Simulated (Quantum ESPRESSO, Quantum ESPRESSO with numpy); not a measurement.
# SnS: Seebeck coefficient, 600 K against p-type doping, fitted and tested on a withheld row

System: SnS, 4 Sn and 4 S in the cell, space group Pnma. Cell as run: a = 11.200, b = 3.987, c = 4.334 Å, angles 90.0, 90.0, 90.0°, 8 atoms. From the study “SnS: band edges, effective masses and transport”.

Method: DFT PBEsol, scalar-relativistic, plane waves, PseudoDojo norm-conserving pseudopotentials (Quantum ESPRESSO 7.5). Settings shared by all rows: cutoff 72 Ry. Semilocal functionals usually give gaps that are too small, and light masses that are too light along with them. Spin–orbit coupling is left out, which can shift and split bands of the heavier elements.

Mean of the diagonal.

Computed values, one withheld:

```csv
p-type doping (cm⁻³),"Seebeck coefficient, 600 K (μV/K)"
1.000e17,354.3
1.000e18,629.6
3.000e18,543.0
1.000e19,440.8
3.000e19,?
1.000e20,249.0
3.000e20,163.7
1.000e21,82.2
```

**Question.** What Seebeck coefficient, 600 K should the row at p-type doping = 3.000e19 cm⁻³ hold? Fit a suitable law to the other rows.

**Law.** For a non-degenerate semiconductor the Seebeck coefficient moves by (k/e) ln 10 = 198 μV/K for each decade of carriers, a straight line in log10 n. Only rows with |S| over 200 μV/K (a picked bound, near the onset of degeneracy) and past any maximum of |S| are used. In symbols, S = c0 + c1 log10 n, with Seebeck coefficient, 600 K in μV/K.

**Fit.** Least squares on 3 rows: the means are 19.159 for log10 n and 410.933 for the value; the sums about the means are Sxx = 1.19769 and Sxy = -231.004. So c1 = Sxy/Sxx = -192.875 and c0 = 410.933 − c1 × 19.159 = 4106.23.

```csv
p-type doping (cm⁻³),log10 n,computed,fit,computed − fit
3.000e18,18.477,543.0,542.48,0.52
1.000e19,19,440.8,441.60,-0.80
1.000e20,20,249.0,248.73,0.27
```

The slope is -193 μV/K a decade, 97 % of the non-degenerate 198.

**Prediction.** At p-type doping = 3.000e19 cm⁻³, log10 n = 19.477, so the law predicts 349.60 μV/K. The computed value is 347.8 μV/K, 1.80 below the prediction (0.5 % of it). The row lies between fitted rows, so this is an interpolation.

Wall times in the study that this comes from, which may hold more runs than are used here (Quantum ESPRESSO's pw.x, PBEsol, SnS, 8 atoms, cutoff 72 Ry), all on 4 MPI ranks of Arm Neoverse V2, shared host:

| run | k-mesh | dense mesh | runs | wall time |
| --- | --- | --- | --- | --- |
| SCF | 2×4×4 | – | 1 | 53 s |
| SCF | 4×8×6 | – | 1 | 3.6 min |
| states at fixed density | 6×12×12 | 6×12×12 | 1 | 6.3 min |
| bands at fixed density | – | – | 3 | 2.1 to 9.2 min each |

Each time is that of one step. Some steps read the files of earlier runs, which need not all be listed here.

[Launcher and loader lines and one remark on files are left out of these logs.]

[Logs are printed without paths, hosts, clocks, repeated set-up lines and the standing remarks that a program may print on its own settings, such as how far it seeks lower states.]

[Hosts, paths, dates, database ids (printed as entryN), source tags and the programs' standing remarks are cut or masked in the printed files.]
